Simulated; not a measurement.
**TiI2 (model structure): what the settings do to the optical spectrum**

How far do the settings move the optical read-outs of TiI2 (model structure)? The cell was made here by substitution or stacking, whether or not such a phase is known.

Program: an electronic-structure code. Level of theory: DFT, PBE, plane-wave PAW, default files, scalar-relativistic, independent-particle optical response without local fields. Results are calculated unless marked as measured.

## (1) Set-up

The cell holds 3 atoms: 2 I and 1 Ti. Cell: a = 3.939 Å, b = 3.939 Å, c = 30.847 Å, α = 90.0°, β = 90.0°, γ = 120.0°. All Br replaced by I in a single layer of TiBr2. Vacuum lies along c. The height across the vacuum is the one that the program set for its solve, not the one typed.

## (2) Relaxation

The structure was built or cut out here, so it is relaxed before any spectrum is computed.

This step: DFT, PBE, plane-wave PAW, default files, scalar-relativistic, relaxation.

The input, input.yaml:

```yaml
crystal:
  lattice:
    - [3.9392795, 0.0, 0.0]
    - [-1.96963975, 3.41151612, 0.0]
    - [0.0, 0.0, 19.246]
  atoms:
    - { symbol: I, position: [0.0, 0.0, 0.59153936] }
    - { symbol: I, position: [0.66666667, 0.33333333, 0.40846064] }
    - { symbol: Ti, position: [0.33333333, 0.66666667, 0.5] }
  periodic: [true, true, false]
kpoints:
  mp_grid: { grid: [7, 7, 1] }
scf:
  occupations: { method: fermi_dirac, width: 0.05 }
hamiltonian:
  xc: pbe
  pseudopotentials: { kind: paw }
output:
  forces: true
  stress: true
relax:
  f_tol: 0.02
  max_steps: 50
  cell: {}
```

On the command line:

```console
$ dft run input.yaml --threads 4 --pin off --max-ram 8192MiB --backend cpu --events-out ev --progress --plain --runs-dir out
```

Numbers of over 12 decimals in the logs are rounded to 6 here.

Output:

```text
[...]
F+E_penalty+E_count = -17527.32061279 eV   max|allowed force component| = 2.319e-4 eV/Å   (the final SCF, on the basis selected at the relaxed cell)
  cell:  # Å, volume = 395.4761 Å³
    - [3.847582, 0, 0]
    - [-1.923791, 3.332104, 0]
    - [0, 0, 30.84706609024]
  atoms:
    - { symbol: I, position: [0, 0, 0.369164] }
    - { symbol: I, position: [0.666667, 0.333333, 0.254753] }
    - { symbol: Ti, position: [0.333333, 0.666667, 0.311958] }
[key lines of the parts left out:]
SCF converged after 7 iterations
Free energy (F): -17527.320613 eV
Fermi energy:    -3.523264 eV
P = ½ c Tr σ = -0.0408 N/m
```

The job ended after 3.8 s (4 threads of AMD EPYC 9R45, shared host; peak memory 0.79 GiB).

With the open boundary the program solves in a cell lengthened to 30.8 Å along the normal; volumes below are of that cell.

Step by step:

```
step  energy less that of the first step (eV)  largest force component (eV/Å)  volume (Å³)
   1                                   0.0000                          0.2176       414.55
   2                                  -0.0186                          0.1532       405.67
   3                                  -0.0278                          0.0303       398.82
   4                                  -0.0289                          0.0001       395.48
  5*                                  -0.0284                          0.0002       395.48
```

Relaxation steps marked * repeat the geometry before them on a plane-wave basis chosen anew for their cell, so energy and pressure can jump there.

The run keeps the 12 symmetry operations that it works with, so distortions that break them were not tested.

```
cell as run  before  after  change
      a (Å)   3.939  3.848  -2.3 %
      b (Å)   3.939  3.848  -2.3 %
```

The relaxed structure:

```
I Ti
1.0
     3.84758    0.00000    0.00000
    -1.92379    3.33210    0.00000
     0.00000    0.00000   30.84707
I Ti
2 1
Direct
  0.00000 0.00000 0.36916
  0.66667 0.33333 0.25475
  0.33333 0.66667 0.31196
```

The relaxation ends with a largest force component of 2.3e-4 eV/Å.

## (3) Spectrum

The spectrum is a sum over vertical transitions between filled and empty bands at the fixed density, so many empty bands are needed.

This step: DFT, PBE, plane-wave PAW, default files, scalar-relativistic, independent-particle optical response without local fields.

The input, input.yaml:

```yaml
crystal:
  lattice:
    - [3.8475819738, 0.0, 0.0]
    - [-1.9237909869, 3.3321037324, 0.0]
    - [0.0, 0.0, 18.53]
  atoms:
    - { symbol: I, position: [0.0, 0.0, 0.5952303981] }
    - { symbol: I, position: [0.6666666667, 0.3333333333, 0.4047696019] }
    - { symbol: Ti, position: [0.3333333333, 0.6666666667, 0.5] }
kpoints:
  mp_grid: { grid: [9, 9, 1] }
scf:
  occupations: { method: fermi_dirac, width: 0.05 }
hamiltonian:
  xc: pbe
  pseudopotentials: { kind: paw }
output:
  optics:
    e_range: [0, 15]
    de: 0.05
    sigma: 0.2
    drude_damping: 0.1
    nscf_kmesh: { grid: [24, 24, 1] }
    bands: { spectra_wanted_up_to: 15 }
```

Output:

```text
[...]
Crystal: 3 atoms, lattice volume = 237.565 Å³
Basis set: ecut = 420 eV, 4645 PW (Γ)
Bands: 28, of which v1, the nominal top of the filled ones, is band 23 counted from 1 (22 counted from 0)
[...]
k-points: 12 of 81
[...]
SCF 1 converged in 11 iterations: F = -17527.302561 eV  dr2 = 1.53e-12
[...]
SCF converged after 11 iterations
Free energy (F): -17527.302561 eV
[...]
Fermi energy:    1.596313 eV
[...]
(head of the table of spectra)
# intraband_term = drude
# n_periodic_directions = 2
# eps1_interband_at_0(xx yy zz xy xz yz) = 67.132837 67.132837 3.013738 0.000000 0.000000 0.000000
# eps1_interband_at_0_completed(xx yy zz) = 67.156613 67.156613 3.037058
# k_sum = mesh_cells
# eps2_relative_error = 0.0003
# drude_weight_relative_error = 0.0026
# eps1_interband_at_0_relative_error = 0.0037
# f_sum_interband_n_eff(xx yy zz) = 27.756555 27.756555 28.540486
# f_sum_interband_n_eff_momentum_only(xx yy zz) = 17.123980 17.123980 17.893784
# fermi_ev = 1.593890
# fermi_mp_grid = 24 24 1
# fermi_mp_shift = 0 0 0
# occupation_method = fermi_dirac
# smearing_width_ev = 5e-2
# drude_damping_ev = 1e-1
# drude_plasma_energy_squared_ev2(xx yy zz xy xz yz) = 4.757293 4.757293 0.000000 0.000000 0.000000 0.000000
# drude_plasma_energy_ev(xx yy zz) = 2.181122 2.181122 0.000000
# f_sum_intraband_n_eff(xx yy zz) = 0.819647 0.819647 0.000000
# f_sum_n_eff(xx yy zz) = 28.576202 28.576202 28.540486 of n_electrons = 46.000000
```

Wall time 29 s (4 threads); peak memory 2 GiB.

Read-outs, printed or worked out from the files:

* strongest absorbance peak: 9.284 eV
* peak absorbance: 17.58 %
* bands summed: 90
* spectra valid up to: 20.78 eV
* program's estimate of the k-sum error in Im epsilon: 0.03 %
* electrons in the f-sum: 28.58

The absorbance of the free sheet, E ∥ x or y has structure finer than the step of the table below, so its rows give means over 0.5 eV, whole bins alone (the curve runs from 0.3 to 15 eV). Peaks (eV: height): 4.70: 14.2, 8.00: 16.6, 9.30: 17.6.

Table of absorbance of the free sheet, E ∥ x or y by photon energy; means over each step:

```csv
photon energy (eV),"absorbance of the free sheet, E ∥ x or y (%)"
1.0,1.10
1.5,1.01
2.0,0.743
2.5,0.829
3.0,0.641
3.5,2.86
4.0,6.21
4.5,11.6
5.0,11.6
5.5,8.99
6.0,8.19
6.5,9.57
7.0,13.9
7.5,14.8
8.0,15.9
8.5,13.7
9.0,14.9
9.5,14.8
10.0,12.1
10.5,11.3
11.0,9.39
11.5,7.59
12.0,6.53
12.5,5.62
13.0,4.94
13.5,4.25
14.0,3.73
14.5,3.77
```

## (4) Sum at the mesh points, 22×22×1

How good is the plain sum over mesh points?

Changes to input.yaml since step 3:

```diff
@@ -22,3 +22,4 @@
     drude_damping: 0.1
-    nscf_kmesh: { grid: [24, 24, 1] }
+    nscf_kmesh: { grid: [22, 22, 1] }
+    kdotp_interpolation: "off"
     bands: { spectra_wanted_up_to: 15 }
```

Output:

```text
[...]
Crystal: 3 atoms, lattice volume = 237.565 Å³
Basis set: ecut = 420 eV, 4645 PW (Γ)
Bands: 28, of which v1, the nominal top of the filled ones, is band 23 counted from 1 (22 counted from 0)
[...]
k-points: 12 of 81
[...]
SCF 1 converged in 11 iterations: F = -17527.302561 eV  dr2 = 1.53e-12
[...]
SCF converged after 11 iterations
Free energy (F): -17527.302561 eV
[...]
Fermi energy:    1.596313 eV
[...]
(head of the table of spectra)
# intraband_term = drude
# n_periodic_directions = 2
[...]
# eps1_interband_at_0_completed(xx yy zz) = 89.509388 89.509388 3.036983
# k_sum = mesh_points (output.optics.kdotp_interpolation: off)
# f_sum_interband_n_eff(xx yy zz) = 27.836833 27.836833 28.547310
# f_sum_interband_n_eff_momentum_only(xx yy zz) = 17.195630 17.195630 17.894434
# fermi_ev = 1.593725
# fermi_mp_grid = 22 22 1
# fermi_mp_shift = 0 0 0
# occupation_method = fermi_dirac
# smearing_width_ev = 5e-2
# intraband_participation_number = 120.964744 of 484 mesh points
# intraband_mesh_spread = 0.996992
# drude_damping_ev = 1e-1
[...]
# drude_plasma_energy_ev(xx yy zz) = 2.121460 2.121460 0.000000
# intraband_mesh_error_estimate(xx yy zz lowest highest) = -0.045280 -0.045280 none -0.045280 -0.045280
# f_sum_intraband_n_eff(xx yy zz) = 0.775420 0.775420 0.000000
# f_sum_n_eff(xx yy zz) = 28.612253 28.612253 28.547310 of n_electrons = 46.000000
```

Elapsed: 9 s, on 4 threads; peak memory 1.4 GiB.

This step gave:

```
spectra valid up to    : 20.88 eV
electrons in the f-sum : 28.61
```

The sum runs over mesh points 0.09 Å⁻¹ apart with no interpolation, so peaks are partly noise of the mesh, and the Drude plasma energy, a sum over the Fermi surface, isn't converged.

The runs together. Absorbance of the free sheet against photon energy; read off at these points:

```csv
photon energy (eV),base run (%),"sum at the mesh points, 22×22×1 (%)"
0.500,4.23,4.22
0.750,1.34,1.30
1.000,0.999,0.975
1.250,1.24,1.22
1.500,1.02,1.01
1.750,0.703,0.695
2.000,0.737,0.733
2.250,0.811,0.796
2.500,0.848,0.870
2.750,0.774,0.763
3.000,0.592,0.570
3.250,0.755,0.770
3.500,2.81,2.81
3.750,5.13,5.13
4.000,6.17,6.17
4.250,7.51,7.50
4.500,12.2,12.2
4.700,14.2,14.2
4.750,14.0,14.0
5.000,11.3,11.2
5.250,10.2,10.2
5.500,9.11,9.03
5.750,7.49,7.53
6.000,7.71,7.71
6.250,10.2,10.3
6.300,10.4,10.5
6.500,9.29,9.09
6.750,9.98,10.2
7.000,14.7,14.6
7.250,15.4,15.6
7.500,14.6,14.3
7.750,15.0,15.2
8.000,16.6,16.7
8.050,16.6,16.7
8.250,14.5,14.2
8.500,13.4,13.9
8.750,13.8,13.4
9.000,14.3,14.3
9.250,17.5,17.8
9.300,17.6,17.8
9.500,14.7,14.3
9.750,12.0,12.2
10.000,12.6,12.5
10.250,11.2,11.3
10.500,11.3,11.6
10.750,11.5,10.9
11.000,9.22,9.60
11.250,7.72,7.69
11.500,7.61,7.56
11.750,7.36,7.36
12.000,6.43,6.33
12.250,5.99,6.14
12.500,5.60,5.58
12.750,5.30,5.29
13.000,4.93,4.81
13.250,4.60,4.65
13.500,4.22,4.40
13.750,3.98,3.79
14.000,3.71,3.65
14.250,3.59,3.74
14.500,3.76,3.77
14.750,3.99,3.92
15.000,4.06,4.01
```

## (5) Norm-conserving files

The geometry of step 3 again, with the potentials and the cutoff changed.

Another family of potentials for the same physics.

This step: DFT, PBE, plane waves, norm-conserving files, scalar-relativistic, independent-particle optical response without local fields.

Changes to input.yaml since step 4:

```diff
@@ -15,3 +15,3 @@
   xc: pbe
-  pseudopotentials: { kind: paw }
+  pseudopotentials: { kind: nc }
 output:
@@ -22,4 +22,3 @@
     drude_damping: 0.1
-    nscf_kmesh: { grid: [22, 22, 1] }
-    kdotp_interpolation: "off"
+    nscf_kmesh: { grid: [24, 24, 1] }
     bands: { spectra_wanted_up_to: 15 }
```

The cutoff isn't typed and follows the default for these files.

Output:

```text
[...]
Crystal: 3 atoms, lattice volume = 237.565 Å³
Basis set: ecut = 1155 eV, 21283 PW (Γ)
Bands: 17, of which v1, the nominal top of the filled ones, is band 13 counted from 1 (12 counted from 0)
[...]
k-points: 12 of 81
[...]
SCF 1 converged in 8 iterations: F = -2323.973029 eV  dr2 = 3.16e-9
[...]
SCF converged after 8 iterations
Free energy (F): -2323.973029 eV
[...]
Fermi energy:    0.921966 eV
[...]
(head of the table of spectra)
# intraband_term = drude
# n_periodic_directions = 2
[...]
# eps1_interband_at_0_completed(xx yy zz) = 67.132515 67.132515 3.033373
# k_sum = mesh_cells
# eps2_relative_error = 0.0003
# drude_weight_relative_error = 0.0029
# eps1_interband_at_0_relative_error = 0.0037
# f_sum_interband_n_eff(xx yy zz) = 21.443998 21.443998 22.294569
# f_sum_interband_n_eff_momentum_only(xx yy zz) = 22.941639 22.941639 23.634902
# fermi_ev = 0.919564
# fermi_mp_grid = 24 24 1
# fermi_mp_shift = 0 0 0
# occupation_method = fermi_dirac
# smearing_width_ev = 5e-2
# drude_damping_ev = 1e-1
[...]
# drude_plasma_energy_ev(xx yy zz) = 2.182263 2.182263 0.000000
# f_sum_intraband_n_eff(xx yy zz) = 0.820505 0.820505 0.000000
# f_sum_n_eff(xx yy zz) = 22.264503 22.264503 22.294569 of n_electrons = 26.000000
```

The job ended after 1.8 min (4 threads; peak memory 4.4 GiB; 4.8 min of CPU time).

Numbers from this step:

```
strongest absorbance peak : 9.286 eV
peak absorbance           : 17.93 %
bands summed              : 81
spectra valid up to       : 21.03 eV
electrons in the f-sum    : 22.26
```

The runs together. Absorbance of the free sheet against photon energy; read off at these points:

```csv
photon energy (eV),base run (%),norm-conserving files (%)
0.500,4.23,4.23
0.750,1.34,1.34
1.000,0.999,1.01
1.250,1.24,1.25
1.500,1.02,1.02
1.750,0.703,0.704
2.000,0.737,0.733
2.250,0.811,0.811
2.500,0.848,0.857
2.750,0.774,0.779
3.000,0.592,0.596
3.250,0.755,0.760
3.500,2.81,2.83
3.750,5.13,5.14
4.000,6.17,6.21
4.250,7.51,7.58
4.500,12.2,12.3
4.700,14.2,14.2
4.750,14.0,14.1
5.000,11.3,11.3
5.250,10.2,10.2
5.500,9.11,9.17
5.750,7.49,7.53
6.000,7.71,7.75
6.250,10.2,10.3
6.300,10.4,10.4
6.500,9.29,9.31
6.750,9.98,10.0
7.000,14.7,14.8
7.250,15.4,15.4
7.500,14.6,14.6
7.750,15.0,15.1
8.000,16.6,16.7
8.250,14.5,14.7
8.500,13.4,13.5
8.750,13.8,13.9
9.000,14.3,14.5
9.250,17.5,17.8
9.300,17.6,17.9
9.500,14.7,15.0
9.750,12.0,12.2
10.000,12.6,12.9
10.250,11.2,11.5
10.500,11.3,11.6
10.750,11.5,11.8
11.000,9.22,9.49
11.250,7.72,7.94
11.500,7.61,7.83
11.750,7.36,7.60
12.000,6.43,6.64
12.250,5.99,6.19
12.500,5.60,5.80
12.750,5.30,5.47
13.000,4.93,5.11
13.250,4.60,4.78
13.500,4.22,4.38
13.750,3.98,4.13
14.000,3.71,3.85
14.250,3.59,3.74
14.500,3.76,3.91
14.750,3.99,4.16
15.000,4.06,4.28
```

The strongest peak hardly moves (9.284 to 9.286 eV), at 3.7 times the base run's time.

## (6) Results

| Quantity | Value |
| --- | --- |
| strongest absorbance peak | 9.28 eV |
| peak absorbance | 17.6 % |

In the base run the highest peak of the absorbance, the carriers’ rise at the lowest energies apart, is 17.6 % of normally incident light, at 9.28 eV (E ∥ x, up to 15 eV). The carriers' damping of 0.1 eV is typed, not computed; it shapes the response at the lowest energies. The run has no spin polarisation; magnetic order or correlation, untested here, could change the spectrum. Spin-orbit coupling is left out although heavy atoms are present. In the base run the cell is 18.5 Å high, and the in-plane polarisability is (ε − 1) times that height over 4π; a run in another cell uses its own height. The Fermi-Dirac width of 0.05 eV acts as an electron temperature of 580 K in the carriers' term.

[Logs are printed without paths, hosts, clocks, repeated set-up lines and the standing remarks that a program may print on its own settings, such as how far it seeks lower states.]

[Hosts, paths, dates, database ids (printed as entryN), source tags and the programs' standing remarks are cut or masked in the printed files.]
